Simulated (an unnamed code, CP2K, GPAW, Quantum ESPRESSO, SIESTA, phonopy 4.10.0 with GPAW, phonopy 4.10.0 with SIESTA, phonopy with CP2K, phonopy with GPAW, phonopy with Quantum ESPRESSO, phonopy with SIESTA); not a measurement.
# WC (Fm-3m): zone-centre modes from displaced atoms, part 2 of 3

Is this structure of WC (Fm-3m) stable at the zone centre, and do the programs agree?

Quantum ESPRESSO 7.5; DFT LDA, plane waves, GBRV ultrasoft pseudopotentials (first level; the others are named where they enter).

So far, highest optical zone-centre mode (no LO-TO term) (cm⁻¹): step 5 (from forces to phonons, Quantum ESPRESSO LDA (own cell)) 428.

## Step 8: From forces to phonons, GPAW LDA (own cell)

Level of this step: DFT LDA, scalar-relativistic, plane waves, GPAW PAW setups (phonopy 4.10.0 with GPAW).

File phonons.py:

```python
import numpy as np
import phonopy

ph = phonopy.load('phonopy_disp.yaml', produce_fc=False, is_nac=False)
f = np.load('forces.npy')
ph.forces = f - f.mean(axis=1, keepdims=True)
ph.produce_force_constants()
ph.symmetrize_force_constants()
ph.run_qpoints([[0, 0, 0]])
print('THz', np.round(ph.qpoints.frequencies[0], 3))
ph.set_irreps([0, 0, 0], degeneracy_tolerance=0.05)
ph.show_irreps()
```

Command:

```console
$ python phonons.py
```

Log:

```text
THz [-0.    -0.     0.    12.522 12.522 12.522]

-------------------------------
  Irreducible representations
-------------------------------
q-point: [0. 0. 0.]
Point group: m-3m
Point group at q-point: m-3m

Original rotation matrices:

     1         2         3         4         5         6
 --------  --------  --------  --------  --------  --------
  1  0  0  -1  0  0   1  1  1  -1 -1 -1   0  1  0   0 -1  0
  0  1  0   0 -1  0   0  0 -1   0  0  1   1  0  0  -1  0  0
  0  0  1   0  0 -1  -1  0  0   1  0  0  -1 -1 -1   1  1  1

     7         8         9        10        11        12
 --------  --------  --------  --------  --------  --------
  0  0 -1   0  0  1   0  0  1   0  0 -1  -1  0  0   1  0  0
  1  1  1  -1 -1 -1  -1 -1 -1   1  1  1   0 -1  0   0  1  0
  0 -1  0   0  1  0   1  0  0  -1  0  0   1  1  1  -1 -1 -1

    13        14        15        16        17        18
 --------  --------  --------  --------  --------  --------
 -1 -1 -1   1  1  1   0 -1  0   0  1  0   0  0  1   0  0 -1
  0  0  1   0  0 -1  -1  0  0   1  0  0   0  1  0   0 -1  0
  0  1  0   0 -1  0   0  0 -1   0  0  1  -1 -1 -1   1  1  1

    19        20        21        22        23        24
 --------  --------  --------  --------  --------  --------
 -1  0  0   1  0  0  -1 -1 -1   1  1  1   0 -1  0   0  1  0
  0  0 -1   0  0  1   1  0  0  -1  0  0   1  1  1  -1 -1 -1
  0 -1  0   0  1  0   0  0  1   0  0 -1  -1  0  0   1  0  0

    25        26        27        28        29        30
 --------  --------  --------  --------  --------  --------
  1  0  0  -1  0  0   1  1  1  -1 -1 -1   0  1  0   0 -1  0
 -1 -1 -1   1  1  1   0 -1  0   0  1  0   0  0  1   0  0 -1
  0  1  0   0 -1  0   0  0 -1   0  0  1   1  0  0  -1  0  0

    31        32        33        34        35        36
 --------  --------  --------  --------  --------  --------
  0  0 -1   0  0  1  -1 -1 -1   1  1  1   0 -1  0   0  1  0
[...]
37        38        39        40        41        42
 --------  --------  --------  --------  --------  --------
[...]
43        44        45        46        47        48
 --------  --------  --------  --------  --------  --------
[...]
Transformation matrix:

-0.500  0.000 -0.500
 0.000  0.500  0.500
 0.500  0.500  0.000

Rotation matrices after transformation matrix:

     E         i        C4        S4       C4^2       sgh
 --------  --------  --------  --------  --------  --------
[...]
C4        S4       C4^2       sgh       C2        sgd
 --------  --------  --------  --------  --------  --------
[...]
C4^2       sgh       C2        sgd       C3        S6
 --------  --------  --------  --------  --------  --------
[...]
C2        sgd       C3        S6        C4        S4
 --------  --------  --------  --------  --------  --------
[...]
C3        S6        C2        sgd       C3        S6
 --------  --------  --------  --------  --------  --------
[...]
C4        S4        C3        S6        C4        S4
 --------  --------  --------  --------  --------  --------
[...]
0  1  0   0 -1  0   0  0  1   0  0 -1   0  0  1   0  0 -1
  1  0  0  -1  0  0   1  0  0  -1  0  0   0 -1  0   0  1  0

    C3        S6        C2        sgd       C3        S6
 --------  --------  --------  --------  --------  --------
  0 -1  0   0  1  0  -1  0  0   1  0  0   0 -1  0   0  1  0
  0  0  1   0  0 -1   0  0  1   0  0 -1   0  0 -1   0  0  1
 -1  0  0   1  0  0   0  1  0   0 -1  0   1  0  0  -1  0  0

    C2        sgd       C3        S6        C4        S4
 --------  --------  --------  --------  --------  --------
 -1  0  0   1  0  0   0  1  0   0 -1  0   1  0  0  -1  0  0
  0  0 -1   0  0  1   0  0 -1   0  0  1   0  0 -1   0  0  1
  0 -1  0   0  1  0  -1  0  0   1  0  0   0  1  0   0 -1  0

Character table:

  1 (   0.000): T1u
    ( 3,   0.0) ( 3, 180.0) ( 1,   0.0) ( 1, 180.0) ( 1, 180.0) ( 1,   0.0)
    ( 1,   0.0) ( 1, 180.0) ( 1, 180.0) ( 1,   0.0) ( 1, 180.0) ( 1,   0.0)
    ( 1, 180.0) ( 1,   0.0) ( 1, 180.0) ( 1,   0.0) ( 0,   0.0) ( 0,   0.0)
    ( 1, 180.0) ( 1,   0.0) ( 0,   0.0) ( 0,   0.0) ( 1,   0.0) ( 1, 180.0)
    ( 0,   0.0) ( 0,   0.0) ( 1, 180.0) ( 1,   0.0) ( 0,   0.0) ( 0,   0.0)
    ( 1,   0.0) ( 1, 180.0) ( 0,   0.0) ( 0,   0.0) ( 1,   0.0) ( 1, 180.0)
    ( 0,   0.0) ( 0,   0.0) ( 1, 180.0) ( 1,   0.0) ( 0,   0.0) ( 0,   0.0)
    ( 1, 180.0) ( 1,   0.0) ( 0,   0.0) ( 0,   0.0) ( 1,   0.0) ( 1, 180.0)

  4 (  12.522): T1u
    ( 3,   0.0) ( 3, 180.0) ( 1,   0.0) ( 1, 180.0) ( 1, 180.0) ( 1,   0.0)
    ( 1,   0.0) ( 1, 180.0) ( 1, 180.0) ( 1,   0.0) ( 1, 180.0) ( 1,   0.0)
    ( 1, 180.0) ( 1,   0.0) ( 1, 180.0) ( 1,   0.0) ( 0,   0.0) ( 0,   0.0)
    ( 1, 180.0) ( 1,   0.0) ( 0,   0.0) ( 0,   0.0) ( 1,   0.0) ( 1, 180.0)
    ( 0,   0.0) ( 0,   0.0) ( 1, 180.0) ( 1,   0.0) ( 0,   0.0) ( 0,   0.0)
    ( 1,   0.0) ( 1, 180.0) ( 0,   0.0) ( 0,   0.0) ( 1,   0.0) ( 1, 180.0)
    ( 0,   0.0) ( 0,   0.0) ( 1, 180.0) ( 1,   0.0) ( 0,   0.0) ( 0,   0.0)
    ( 1, 180.0) ( 1,   0.0) ( 0,   0.0) ( 0,   0.0) ( 1,   0.0) ( 1, 180.0)
```

Numbers from this step:

* highest optical zone-centre mode (no LO-TO term): 417.7 cm⁻¹
* lowest optical zone-centre mode: 417.7 cm⁻¹

No LO-TO term; unit eigenvectors of the mass-weighted matrix. Modes at Γ, with each element's share of the kinetic energy:

```
mode  frequency (cm⁻¹)  symmetry  W %  C %
   1               0.0       T1u   94    6
   2               0.0       T1u   94    6
   3               0.0       T1u   94    6
   4             417.7       T1u    6   94
   5             417.7       T1u    6   94
   6             417.7       T1u    6   94
```

The highest optical mode goes from 428 cm⁻¹ in the first level to 418 cm⁻¹, in a cell 0.8 % smaller.

## Step 9: The two compared: Quantum ESPRESSO LDA GBRV ultrasoft 45 (own cell) and GPAW LDA 650 (own cell)

Both runs label their modes, so like is set beside like.

Numbers from this step:

* root-mean-square difference: 10.42 cm⁻¹
* largest difference: 10.42 cm⁻¹

Optical modes, paired by symmetry label. Frequencies side by side, by row:

```
q (reciprocal lattice)  mode  Quantum ESPRESSO LDA GBRV ultrasoft 45 (own cell) (cm⁻¹)  GPAW LDA 650 (own cell) (cm⁻¹)
                 0 0 0     4                                                     428.1                           417.7
                 0 0 0     5                                                     428.1                           417.7
                 0 0 0     6                                                     428.1                           417.7
```

The largest difference on the solved modes is 10.4 cm⁻¹, 2.4 % of the first level's highest frequency, on a mode that goes from 428 to 418 cm⁻¹.

## Step 10: Relaxing the cell, SIESTA LDA TZP

A level has its own equilibrium cell, which is sought here; levels that aren't relaxed below take the first one's cell. Strictly confined atomic orbitals (TZP) keep the basis small; forces then carry an error of the basis and a ripple from the real-space grid.

This step: DFT LDA, numerical atomic orbitals (TZP), PseudoDojo norm-conserving pseudopotentials converted to PSML (SIESTA 5.4.2).

File relax.py:

```python
import os
import numpy as np
from ase.io import read, write
from ase.units import Rydberg
from ase.calculators.siesta import Siesta
from ase.calculators.siesta.parameters import Species
from ase.constraints import FixSymmetry
from ase.optimize import BFGS
from ase.filters import FrechetCellFilter

def calculator(label):
    return Siesta(label='siesta', directory=label, command='mpirun -n 4 siesta < PREFIX.fdf > PREFIX.out', xc='PW92', basis_set='TZP',
                  energy_shift=0.005 * Rydberg, mesh_cutoff=800 * Rydberg, spin='non-polarized', pseudo_path=os.path.abspath('pseudo'), symlink_pseudos=True,
                  species=[Species(symbol=e, basis_set='TZP', pseudopotential=e + '.psml') for e in ['W', 'C']],
                  fdf_arguments={'kgrid.MonkhorstPack': ['16 0 0 0.0', '0 16 0 0.0', '0 0 16 0.0'], 'SCF.DM.Tolerance': 1e-6, 'MaxSCFIterations': 200, 'SCF.MustConverge': True,
                                 'ElectronicTemperature': '0.1 eV', 'SCF.Mixer.Weight': 0.2, 'SCF.Mixer.History': 8, 'Diag.ParallelOverK': True,
                                 'Grid.CellSampling': ['0.5 0.5 0.0', '0.5 0.0 0.5', '0.0 0.5 0.5']})

atoms = read('POSCAR')
atoms.set_constraint(FixSymmetry(atoms, symprec=1e-3))
atoms.calc = calculator('relax')
opt = BFGS(FrechetCellFilter(atoms), trajectory='relax.traj')
if not opt.run(fmax=0.002, steps=80):
    raise RuntimeError('relaxation not converged')
print('cell', atoms.cell.cellpar().round(4), 'volume per atom', round(atoms.get_volume() / len(atoms), 4))
```

File POSCAR:

```
W  C 
 1.0000000000000000
    -2.1635934999999997    0.0000000000000000    2.1635935000000006
     0.0000000000000000    2.1635935000000002    2.1635935000000002
    -2.1635934999999997    2.1635935000000011    0.0000000000000000
 W   C  
   1   1
Direct
  0.0000000000000000  0.0000000000000000 -0.0000000000000000
  0.5000000000000000  0.4999999999999999  0.5000000000000001
```

Command:

```console
$ python relax.py
```

Log:

```text
[clock times left out]
Step          Energy          fmax
BFGS:    0    -2229.041830        0.404273
BFGS:    1    -2229.046812        0.173229
BFGS:    2    -2229.047908        0.002056
BFGS:    3    -2229.047909        0.000132
cell [ 3.0752  3.0752  3.0752 60.     60.     60.    ] volume per atom 10.282
```

Step by step:

```
step  energy less that of the first step (eV)  volume (Å³)
   1                                   0.0000        20.26
   2                                  -0.0050        20.43
   3                                  -0.0061        20.57
   4                                  -0.0061        20.56
```

```
conventional cell, symmetrised  before  after  change
                         a (Å)   4.327  4.349  +0.5 %
                         b (Å)   4.327  4.349  +0.5 %
                         c (Å)   4.327  4.349  +0.5 %
              volume (Å³/atom)   10.13  10.28  +1.5 %
```

Final coordinates:

```cif
data_structure
_symmetry_space_group_name_H-M 'P 1'
_symmetry_Int_Tables_number 1
_cell_length_a 3.0752
_cell_length_b 3.0752
_cell_length_c 3.0752
_cell_angle_alpha 60.000
_cell_angle_beta 60.000
_cell_angle_gamma 60.000
_cell_volume 20.56
loop_
_atom_site_label
_atom_site_type_symbol
_atom_site_fract_x
_atom_site_fract_y
_atom_site_fract_z
_atom_site_occupancy
W1 W 0.00000 0.00000 0.00000 1
C2 C 0.50000 0.50000 0.50000 1
```

Worked out from the results:

```
volume per atom : 10.28 Å³
```

Its volume is 1.5 % above that of the first level.

## Step 11: Forces on displaced atoms, SIESTA LDA TZP (own cell)

File forces.py:

```python
import os
import numpy as np
from ase.io import read, write
from ase.units import Rydberg
from ase.calculators.siesta import Siesta
from ase.calculators.siesta.parameters import Species
from glob import glob

def calculator(label):
    return Siesta(label='siesta', directory=label, command='mpirun -n 4 siesta < PREFIX.fdf > PREFIX.out', xc='PW92', basis_set='TZP',
                  energy_shift=0.005 * Rydberg, mesh_cutoff=800 * Rydberg, spin='non-polarized', pseudo_path=os.path.abspath('pseudo'), symlink_pseudos=True,
                  species=[Species(symbol=e, basis_set='TZP', pseudopotential=e + '.psml') for e in ['W', 'C']],
                  fdf_arguments={'kgrid.MonkhorstPack': ['16 0 0 0.0', '0 16 0 0.0', '0 0 16 0.0'], 'SCF.DM.Tolerance': 1e-6, 'MaxSCFIterations': 200, 'SCF.MustConverge': True,
                                 'ElectronicTemperature': '0.1 eV', 'SCF.Mixer.Weight': 0.2, 'SCF.Mixer.History': 8, 'Diag.ParallelOverK': True,
                                 'Grid.CellSampling': ['0.5 0.5 0.0', '0.5 0.0 0.5', '0.0 0.5 0.5']})

forces = []
for name in sorted(glob('POSCAR-*')):
    atoms = read(name, format='vasp')
    atoms.calc = calculator(name.replace('POSCAR', 'disp'))
    forces.append(atoms.get_forces())
    print(name, 'energy', round(atoms.get_potential_energy(), 6), 'eV  largest force', round(float(abs(forces[-1]).max()), 5), 'eV/A', flush=True)
np.save('forces.npy', np.array(forces))
```

File POSCAR:

```
W  C 
 1.0000000000000000
    -2.1744979999999994    0.0000000000000000    2.1744979999999998
     0.0000000000000000    2.1744980000000012    2.1744979999999998
    -2.1744979999999994    2.1744980000000012    0.0000000000000000
 W   C  
   1   1
Direct
  0.0000000000000000  0.0000000000000000 -0.0000000000000000
  0.5000000000000000  0.5000000000000000  0.5000000000000000
```

File displace.py:

```python
import phonopy
from phonopy.interface.calculator import read_crystal_structure, write_supercells_with_displacements

cell, info = read_crystal_structure('POSCAR', interface_mode='vasp')
ph = phonopy.Phonopy(cell, supercell_matrix=[1, 1, 1], primitive_matrix='P')
ph.generate_displacements(distance=0.02)
write_supercells_with_displacements('vasp', ph.supercell, ph.supercells_with_displacements)
ph.save('phonopy_disp.yaml')
print(len(ph.supercells_with_displacements), 'displaced supercells of', len(ph.supercell), 'atoms')
```

Command:

```console
$ python displace.py
$ python forces.py
```

Log:

```text
POSCAR-001 energy -2229.013894 eV  largest force 0.09501 eV/A
POSCAR-002 energy -2229.01388 eV  largest force 0.09508 eV/A
```

Worked out from the results:

- net force left over, by displaced cell: 6.50e-4, 7.00e-5 eV/Å

The largest force component is 0.095 eV/Å.

## Step 12: From forces to phonons, SIESTA LDA TZP (own cell)

phonons.py is that of step 8.

Command:

```console
$ python phonons.py
```

Log:

```text
THz [-0.     0.     0.    12.059 12.059 12.059]

-------------------------------
  Irreducible representations
-------------------------------
q-point: [0. 0. 0.]
Point group: m-3m
Point group at q-point: m-3m

Original rotation matrices:

     1         2         3         4         5         6
 --------  --------  --------  --------  --------  --------
  1  0  0  -1  0  0   1  1  1  -1 -1 -1   0  1  0   0 -1  0
  0  1  0   0 -1  0   0  0 -1   0  0  1   1  0  0  -1  0  0
  0  0  1   0  0 -1  -1  0  0   1  0  0  -1 -1 -1   1  1  1

     7         8         9        10        11        12
 --------  --------  --------  --------  --------  --------
[...]
13        14        15        16        17        18
 --------  --------  --------  --------  --------  --------
[...]
37        38        39        40        41        42
[...]
43        44        45        46        47        48
[...]
Transformation matrix:

-0.500  0.000 -0.500
 0.000  0.500  0.500
 0.500  0.500  0.000

[...]
C4        S4       C4^2       sgh       C2        sgd
[...]
C4^2       sgh       C2        sgd       C3        S6
[...]
C2        sgd       C3        S6        C4        S4
[...]
C3        S6        C2        sgd       C3        S6
[...]
C4        S4        C3        S6        C4        S4
[...]
C3        S6        C2        sgd       C3        S6
 --------  --------  --------  --------  --------  --------
[...]
C2        sgd       C3        S6        C4        S4
 --------  --------  --------  --------  --------  --------
[...]
0  0 -1   0  0  1   0  0 -1   0  0  1   0  0 -1   0  0  1
  0 -1  0   0  1  0  -1  0  0   1  0  0   0  1  0   0 -1  0

Character table:

  1 (  -0.000): T1u
    ( 3,   0.0) ( 3, 180.0) ( 1,   0.0) ( 1, 180.0) ( 1, 180.0) ( 1,   0.0)
    ( 1,   0.0) ( 1, 180.0) ( 1, 180.0) ( 1,   0.0) ( 1, 180.0) ( 1,   0.0)
    ( 1, 180.0) ( 1,   0.0) ( 1, 180.0) ( 1,   0.0) ( 0,   0.0) ( 0,   0.0)
[...]
4 (  12.059): T1u
[...]
( 0,   0.0) ( 0,   0.0) ( 1, 180.0) ( 1,   0.0) ( 0,   0.0) ( 0,   0.0)
    ( 1, 180.0) ( 1,   0.0) ( 0,   0.0) ( 0,   0.0) ( 1,   0.0) ( 1, 180.0)
```

Worked out from the results:

* highest optical zone-centre mode (no LO-TO term): 402.2 cm⁻¹
* lowest optical zone-centre mode: 402.2 cm⁻¹

No LO-TO term; unit eigenvectors of the mass-weighted matrix. The modes at Γ (shares of kinetic energy by element, %):

```
mode  frequency (cm⁻¹)  symmetry  W %  C %
   1               0.0       T1u   94    6
   2               0.0       T1u   94    6
   3               0.0       T1u   94    6
   4             402.2       T1u    6   94
   5             402.2       T1u    6   94
   6             402.2       T1u    6   94
```

The highest optical mode goes from 428 cm⁻¹ in the first level to 402 cm⁻¹, in a cell 1.5 % larger, which alone would push it that way.

## Step 13: The two compared: Quantum ESPRESSO LDA GBRV ultrasoft 45 (own cell) and SIESTA LDA TZP (own cell)

Worked out from the results:

- root-mean-square difference: 25.87 cm⁻¹
- largest difference: 25.87 cm⁻¹

Optical modes, paired by symmetry label. Frequencies side by side, by row:

```
q (reciprocal lattice)  mode  Quantum ESPRESSO LDA GBRV ultrasoft 45 (own cell) (cm⁻¹)  SIESTA LDA TZP (own cell) (cm⁻¹)
                 0 0 0     4                                                     428.1                             402.2
                 0 0 0     5                                                     428.1                             402.2
                 0 0 0     6                                                     428.1                             402.2
```

The largest difference on the solved modes is 25.9 cm⁻¹, 6.0 % of the first level's highest frequency, on a mode that goes from 428 to 402 cm⁻¹.

## Step 14: Forces on displaced atoms, CP2K LDA DZVP-MOLOPT-SR-GTH

Gaussian orbitals (DZVP-MOLOPT-SR-GTH) carry the states and a plane-wave grid the density; both limit the forces.

This step: DFT LDA, Gaussian and plane waves, DZVP-MOLOPT-SR-GTH basis, GTH pseudopotentials (CP2K 2026.2).

File forces.py:

```python
import os
import numpy as np
from ase.io import read, write
from ase.units import Rydberg
from ase.calculators.cp2k import CP2K
from glob import glob

INP = '''&FORCE_EVAL
 &DFT
  &XC
   &XC_FUNCTIONAL PADE
   &END
  &END
  &MGRID
   REL_CUTOFF 60
  &END
  &QS
   EPS_DEFAULT 1E-12
  &END
  &KPOINTS
   SCHEME MONKHORST-PACK 16 16 16
   GAMMA_CENTERED T
  &END
  &SCF
   EPS_SCF 2E-8
   SCF_GUESS ATOMIC
   ADDED_MOS 8
   &DIAGONALIZATION
   &END
   &MIXING
    METHOD BROYDEN_MIXING
    ALPHA 0.2
    NBUFFER 10
   &END
   &SMEAR
    METHOD FERMI_DIRAC
    ELECTRONIC_TEMPERATURE 1160
   &END
  &END
 &END
&END'''

def calculator(label):
    return CP2K(command='mpirun -n 4 cp2k.psmp -s', label=label, xc=None, basis_set='DZVP-MOLOPT-SR-GTH', basis_set_file='BASIS_MOLOPT',
                potential_file='GTH_POTENTIALS', pseudo_potential='GTH-PADE', cutoff=800 * Rydberg, max_scf=200,
                stress_tensor=False, print_level='MEDIUM', inp=INP)

forces = []
for name in sorted(glob('POSCAR-*')):
    atoms = read(name, format='vasp')
    atoms.calc = calculator(name.replace('POSCAR', 'disp'))
    forces.append(atoms.get_forces())
    print(name, 'energy', round(atoms.get_potential_energy(), 6), 'eV  largest force', round(float(abs(forces[-1]).max()), 5), 'eV/A', flush=True)
    atoms.calc.close()
np.save('forces.npy', np.array(forces))
```

File POSCAR:

```
W  C 
 1.0000000000000000
    -2.1635934999999997    0.0000000000000000    2.1635935000000006
     0.0000000000000000    2.1635935000000002    2.1635935000000002
    -2.1635934999999997    2.1635935000000011    0.0000000000000000
 W   C  
   1   1
Direct
  0.0000000000000000  0.0000000000000000 -0.0000000000000000
  0.5000000000000000  0.4999999999999999  0.5000000000000001
```

displace.py is that of step 11.

Command:

```console
$ python displace.py
$ python forces.py
```

Log:

```text
POSCAR-001 energy -2014.088978 eV  largest force 0.07168 eV/A
POSCAR-002 energy -2014.088973 eV  largest force 0.07181 eV/A
```

Numbers from this step:

- net force left over, by displaced cell: 0, 1.40e-4 eV/Å

The largest force component is 0.072 eV/Å.

[end of part 2 of 3]

[Host names and launcher messages were left out of these logs when they were recorded.]

[Logs are printed without paths, hosts, clocks, repeated set-up lines and the standing remarks that a program may print on its own settings, such as how far it seeks lower states.]

[Hosts, paths, dates, database ids (printed as entryN), source tags and the programs' standing remarks are cut or masked in the printed files.]
